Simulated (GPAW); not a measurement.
Records of electronic-structure calculations.

**Quasiparticle gap of LiBr (P6_3mc) in GPAW**

Symmetry: P6_3mc, No. 186, hexagonal system. Conventional cell: a = 4.140 Å, b = 4.140 Å, c = 6.693 Å, α = 90.00°, β = 90.00°, γ = 120.00°. Nearest to Li lie 4 Br at 2.52 to 2.54 Å. Br has 4 Li at 2.52 to 2.54 Å nearest. Farther neighbours and most contacts between anions are not listed.

```xyz
4
Lattice="4.1399 0.0000 0.0000 -2.0699 3.5852 0.0000 0.0000 0.0000 6.6933" Properties=species:S:1:pos:R:3 pbc="T T T"
Li    2.0699    1.1951    5.8692
Li    0.0000    2.3902    2.5225
Br    2.0699    1.1951    3.3341
Br    0.0000    2.3902    6.6807
```

- method: DFT, LDA, plane waves, PAW (and 1 further level or step)
- program: GPAW 26.7.0
- settings of one run: cutoff 600 eV, GPAW PAW setups 1.2.1 data release, 3×3×2 k-mesh, nbands 128
- cost: 3 runs, 37 s in all on 4 MPI ranks of Intel Xeon Platinum 8488C (Sapphire Rapids), shared host (the runs of this entry)
- notes: The cell and positions are those that the Materials Project relaxed with its own functionals (PBE, PBE+U or r2SCAN), kept fixed. This is not the form that LiBr usually takes at ambient conditions. Limits: no spin-orbit coupling. Bands and cutoff are finite, so the gap is not at the basis limit. The miss can reach some tenths of an eV and take either sign; the mesh is an error of its own. The 3×3×2 mesh is coarse for this cell, which bears on the long-range parts of exchange and screening.
- LDA gap: 4.63 eV, direct
- G0W0 gap on the mesh: 7.00 eV
- GW settings: 3×3×2 mesh, 118 bands, screening to 65 eV, Godby-Needs plasmon pole
- known limits: not at the basis limit; no spin-orbit coupling; coarse k mesh

G0W0 moves the gap on the mesh from 4.63 eV to 7.00 eV (+2.37 eV), with Z of 0.82 and 0.86 at the edges. Only 1 of the mesh's irreducible points was corrected, so a valley elsewhere could overtake.

[Paths, hosts, dates, memory and timing lines, banners, echoed tables and standing remarks are left out of the program output.]

[Logs are printed without paths, hosts, clocks, repeated set-up lines and the standing remarks that a program may print on its own settings, such as how far it seeks lower states.]

[Runs of the session that timed out or met a known fault of the program may be left out.]

[Hosts, paths, dates, database ids (printed as entryN), source tags and the programs' standing remarks are cut or masked in the printed files.]
